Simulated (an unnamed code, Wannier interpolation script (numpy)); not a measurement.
# VRu: Hall response at cheaper and tighter settings, part 3 of 3

Cheaper and tighter settings are run for VRu. Which results move, and what do they cost?

unnamed code; PBE, plane waves, spinors with spin–orbit coupling; Wannier interpolation.

So far, spin Hall conductivity: step 4 (sums over the zone) -66; step 7 (interpolation on dense meshes) 185.

### Step 10. Berry-phase sums

Level of this step: Wannier interpolation of PBE plane-wave DFT on spinors with spin-orbit coupling, norm-conserving fully relativistic potentials; rigid bands, intrinsic parts; majority spin along the axis (Wannier interpolation script (numpy)).

The script again builds its own model from the overlaps and sums it.

Contents of berry.in:

```
seed = w
model = projections
fermi_energy = 20.76561
temperature = 100
threads = 2
electrons = 13
moments = -0.000 -0.000 0.539  0.000 0.000 0.004
meshes = 18 18 18  36 36 36  54 54 54
reduce_mesh = true
outer_window = 12.66 64.49
frozen_window = 12.66 24.77
subspace_iterations = 15
spread_steps = 150
start = atomic
broadening = 0.2
plane = -0.5 -0.5 -0.0  1 0 0  0 1 0
plane_points = 61
node_window = 0.2
node_mesh = 14
tight_binding_limit = true
bands_file = bands.tsv
path = 0 0 0  0 0.5 0  0.5 0.5 0  0 0 0  0 0 0.5  0 0.5 0.5
check_window = 1.5
```

Launch:

```sh
$ python berry.py berry.in
```

Log:

```text
Wannier interpolation of Berry-phase quantities

 bands 87, functions 36, k-points 216 (6 6 6), neighbours 6
 states in the outer window: 64 to 70; frozen: 20 to 24
 subspace: Omega_I = 28.0642 A^2 after 15 iterations; least singular value of the projections 3.46e-02; spread descent 49 steps; share on the trial orbitals 0.9891
 total spread 45.3662 A^2
   n      centre (A)                     spread (A^2)
   1    1.4720    1.4720    1.5630     1.5555
   2    1.4720    1.4720    1.5630     1.5590
   3    1.4720    1.4720    1.5630     1.9801
   4    1.4720    1.4720    1.5630     1.9915
   5    1.4720    1.4720    1.5630     1.9497
   6    1.4720    1.4720    1.5630     1.9754
[...]
sums are averaged over 16 operations of the point group (8 with time reversal)
 Fermi level of the model for 13 electrons at 100 K: 20.7685 eV (+3 meV from the typed one)

 bands on the path within 1.5 eV of the Fermi level: miss against the run's own, r.m.s. 1.9 meV, largest 13 meV (1212 levels)
 model ready after 32 s

 anomalous Hall conductivity at the Fermi level (S/cm)
   mesh            T = 0: yz          zx          xy    |  T: yz          zx          xy       seconds   points summed
   18   18   18          0.0         0.0      -799.2  |         0.0         0.0      -678.8       8.9      5832
   36   36   36          0.0         0.0      -488.0  |         0.0         0.0      -574.6      12.7      8640
   54   54   54          0.0         0.0      -640.4  |         0.0         0.0     -1061.4      23.8     16200
 mesh 18 18 18: spin Hall z:xy x:yz y:zx     344.4    -468.8     115.3; orbital    5426.5    5054.4    4122.8; Nernst   0.000   0.000   3.249
 mesh 36 36 36: spin Hall z:xy x:yz y:zx     323.7    -361.8     136.6; orbital    5522.1    5067.0    3964.4; Nernst   0.000   0.000   3.090
 mesh 54 54 54: spin Hall z:xy x:yz y:zx     381.8    -249.4     111.2; orbital    5513.7    5087.7    4047.9; Nernst   0.000   0.000   7.773
 without the off-diagonal position elements, mesh 36 36 36, at T:         0.0         0.0      -573.6
 largest part removed by the averaging on the shifted mesh 18 18 18 (noise of model and mesh): ahc 74, shc 166, ohc 281

 at the Fermi level, T = 100 K: states below 13.000, density of states 3.339 /eV a cell
 anomalous Nernst conductivity yz zx xy (A/(m K)):     0.000     0.000     7.773
 plasma energies xx yy zz (eV):    6.292    6.292    5.360
 spin moment of the model (muB):    0.000    0.000    0.631
 orbital moment about the atoms (muB):   0.0000   0.0000  -0.0064
 spin Hall conductivity ((hbar/e) S/cm); rows current, columns field
   x         0.0        0.0        0.0
             0.0        0.0     -249.4
             0.0     -111.2        0.0
   y         0.0        0.0      249.4
             0.0        0.0        0.0
           111.2        0.0        0.0
   z         0.0      381.8        0.0
          -381.8        0.0        0.0
             0.0        0.0        0.0
 orbital (atom-centred) Hall conductivity ((hbar/e) S/cm); rows current, columns field
   x         0.0        0.0        0.0
             0.0        0.0     5087.7
             0.0    -4047.9        0.0
   y         0.0        0.0    -5087.7
             0.0        0.0        0.0
          4047.9        0.0        0.0
   z         0.0     5513.7        0.0
         -5513.7        0.0        0.0
             0.0        0.0        0.0
[...]
curvature map on 61 x 61 points: largest |Omega| x y z (A^2)        0.0        0.0      435.8

 touching points of neighbouring bands within 0.2 eV: 40 found (12 s; the search isn't exhaustive)
    k (fractional)              lower band  E-EF (eV)  Chern number
  -0.2048  -0.4203   0.0000       14       0.070 line or unresolved
  -0.4203  -0.2048   0.0000       14       0.070 line or unresolved
  -0.3389   0.0000  -0.3195       14       0.106 line or unresolved
   0.0000  -0.3389  -0.3195       14       0.106 line or unresolved
   0.0000   0.3308   0.3090       14       0.082 line or unresolved
   0.3308   0.0000   0.3090       14       0.082 line or unresolved
  -0.1388   0.2186   0.5000       13      -0.128 line or unresolved
   0.2186  -0.1388   0.5000       13      -0.128 line or unresolved
  -0.1864  -0.5000  -0.1603       13      -0.164 line or unresolved
   0.5000  -0.1864  -0.1603       13      -0.164 line or unresolved
   0.1880   0.4336   0.0000       14      -0.029 line or unresolved
   0.4336   0.1880   0.0000       14      -0.029 line or unresolved
  -0.3389   0.0000   0.3195       14       0.106 line or unresolved
   0.0000  -0.3389   0.3195       14       0.106 line or unresolved
  -0.1976   0.4291   0.1504       13      -0.071 line or unresolved
   0.4292  -0.1976   0.1504       13      -0.071 line or unresolved
   0.1614   0.0000  -0.2570       14       0.068       +1
   0.0000   0.1614  -0.2570       14       0.068       +1
  -0.2105  -0.1921  -0.5000       13       0.052 line or unresolved
   0.4414  -0.1073  -0.0371       16       0.188 line or unresolved
  -0.1073   0.4414  -0.0371       16       0.188 line or unresolved
  -0.4291  -0.1976   0.1504       13      -0.071 line or unresolved
  -0.1976  -0.4292   0.1504       13      -0.071 line or unresolved
  -0.3530   0.1843   0.0000       14       0.026 line or unresolved
   0.1843  -0.3530   0.0000       14       0.026 line or unresolved
  -0.0045   0.0672  -0.5000       16       0.158 line or unresolved
   0.0672  -0.0045   0.5000       16       0.158 line or unresolved
  -0.1976  -0.4292  -0.1504       13      -0.071 line or unresolved
  -0.4291  -0.1976  -0.1504       13      -0.071 line or unresolved
   0.1232   0.1232   0.1161       13       0.176 line or unresolved
  -0.3308   0.0000   0.3090       14       0.082 line or unresolved
   0.0000  -0.3308   0.3090       14       0.082 line or unresolved
   0.2227   0.1010   0.5000       15       0.136 line or unresolved
   0.1010   0.2227  -0.5000       15       0.136 line or unresolved
   0.2922   0.1436  -0.0490       15       0.143 line or unresolved
   0.1436   0.2922  -0.0492       15       0.143 line or unresolved
  -0.1770   0.3542   0.0000       14      -0.008 line or unresolved
   0.3542  -0.1770   0.0000       14      -0.008 line or unresolved
  -0.1232  -0.1232  -0.1161       13       0.176 line or unresolved
   0.2184   0.1409   0.5000       13      -0.121 line or unresolved

 done after 106 s
```

It took 1.8 min on 2 threads of Arm Neoverse V1, shared host; peak memory 0.77 GiB.

The model follows the run's bands within 1.5 eV of the Fermi energy to 1.9 meV r.m.s. and 13 meV at worst, inside the 50 and 400 meV that were set as limits.

On the meshes from coarse to fine the Hall conductivity along the spin axis at 100 K reads -679, -575 and -1061 S/cm. The last step changes it by about 46 %, so the sum is not converged.

On the meshes from coarse to fine the spin Hall component z:xy at 100 K reads 344, 324 and 382 (hbar/e) S/cm. The last step changes it by about 15 %, so the sum is not converged.

### Step 11. The runs together

```
                              run  spin Hall conductivity ((hbar/e) S/cm)  miss along the path near the Fermi energy, r.m.s. (eV)  core-minutes
 800 eV, SCF 6×6×6, Wannier 4×4×4                                     -66                                                  0.0352           6.9
 910 eV, SCF 7×7×7, Wannier 5×5×5                                     185                                                  0.0174            13
1140 eV, SCF 9×9×9, Wannier 6×6×6                                     382                                                 0.00192            25
```

The runs together, line z:xy. Spin Hall conductivity, z:xy against shift of the Fermi energy, zero at the neutral filling; values in (hbar/e) S/cm:

```
shift of the Fermi energy (eV)  800 eV, SCF 6×6×6, Wannier 4×4×4  910 eV, SCF 7×7×7, Wannier 5×5×5  1140 eV, SCF 9×9×9, Wannier 6×6×6
                         -1.50                               3.6                                 9                              -25.5
                         -1.35                              44.9                              84.4                               30.2
                         -1.20                             -14.3                              20.1                               32.2
                         -1.05                             -53.3                             -44.9                              -63.2
                         -0.95                             -44.1                             -27.8                              -34.2
                         -0.80                             -48.6                             -35.1                              -37.8
                         -0.65                             -51.2                             -36.6                                -41
                         -0.50                             -51.2                             -28.4                              -27.4
                         -0.35                               -48                             -20.5                              -36.6
                         -0.20                              18.7                             -14.8                                0.6
                         -0.05                              -129                               160                                214
                          0.00                             -65.6                               185                                382
                          0.05                               1.4                               390                                440
                          0.20                               280                               240                                114
                          0.35                               397                              78.5                                103
                          0.50                               274                               299                                347
                          0.65                               445                               576                               42.5
                          0.80                               280                               841                                781
                          0.95                               518                              1171                                679
                          1.05                               822                               553                                642
                          1.20                               623                               444                                476
                          1.35                             -35.9                              75.8                                180
                          1.50                             -64.8                             -23.6                               52.1
```

### Step 12. Results

```
spin Hall conductivity z:xy, 800 eV, SCF 6×6×6, Wannier 4×4×4  : -66 (hbar/e) S/cm, in doubt
spin Hall conductivity z:xy, 910 eV, SCF 7×7×7, Wannier 5×5×5  : 185 (hbar/e) S/cm, in doubt
spin Hall conductivity z:xy, 1140 eV, SCF 9×9×9, Wannier 6×6×6 : 382 (hbar/e) S/cm, in doubt
```

What this shows: From the first to the last of the runs compared the spin Hall conductivity goes from -66 to 382 (hbar/e) S/cm, at 3.6 times the cost; the last two still differ by 197, so even the tightest is not shown to be converged. In doubt for 800 eV, SCF 6×6×6, Wannier 4×4×4: the spin Hall value (not converged in the mesh; on the coarsest mesh the averaging over the point group removed a part that isn't small against it). In doubt for 910 eV, SCF 7×7×7, Wannier 5×5×5: the Hall value (not converged in the mesh; on the coarsest mesh the averaging over the point group removed a part that isn't small against it) and the spin Hall value (not converged in the mesh; on the coarsest mesh the averaging over the point group removed a part that isn't small against it). In doubt for 1140 eV, SCF 9×9×9, Wannier 6×6×6: the Hall value (not converged in the mesh) and the spin Hall value (not converged in the mesh). The key l_leaves_out is set in some of the runs alone, so the orbital Hall values in their logs rest on different operators. Some of the Wannier steps also ran the program's own minimisation, which adds to their cost and isn't used in the sums. Even the last cutoff lies under the one recommended for the potentials. The runs did not all end in the same magnetic state: non-magnetic (800 eV, SCF 6×6×6, Wannier 4×4×4), weakly magnetic (910 eV, SCF 7×7×7, Wannier 5×5×5) and weakly magnetic (1140 eV, SCF 9×9×9, Wannier 6×6×6). Only the intrinsic part is computed; wherever there are carriers, scattering adds side-jump and skew parts of either sign.

[Logs and program files are shortened in this print: banners, set-up blocks, solver, clock and traceback lines can be left out without a mark of their own.]

[Logs are printed without paths, hosts, clocks, repeated set-up lines and the standing remarks that a program may print on its own settings, such as how far it seeks lower states.]

[Hosts, paths, dates, database ids (printed as entryN), source tags and the programs' standing remarks are cut or masked in the printed files.]

[Where a cell is said to come from a database of computed structures, the database is the Materials Project.]

[Lattice constants of own cells that a recipe calls measured were typed without a cited source.]
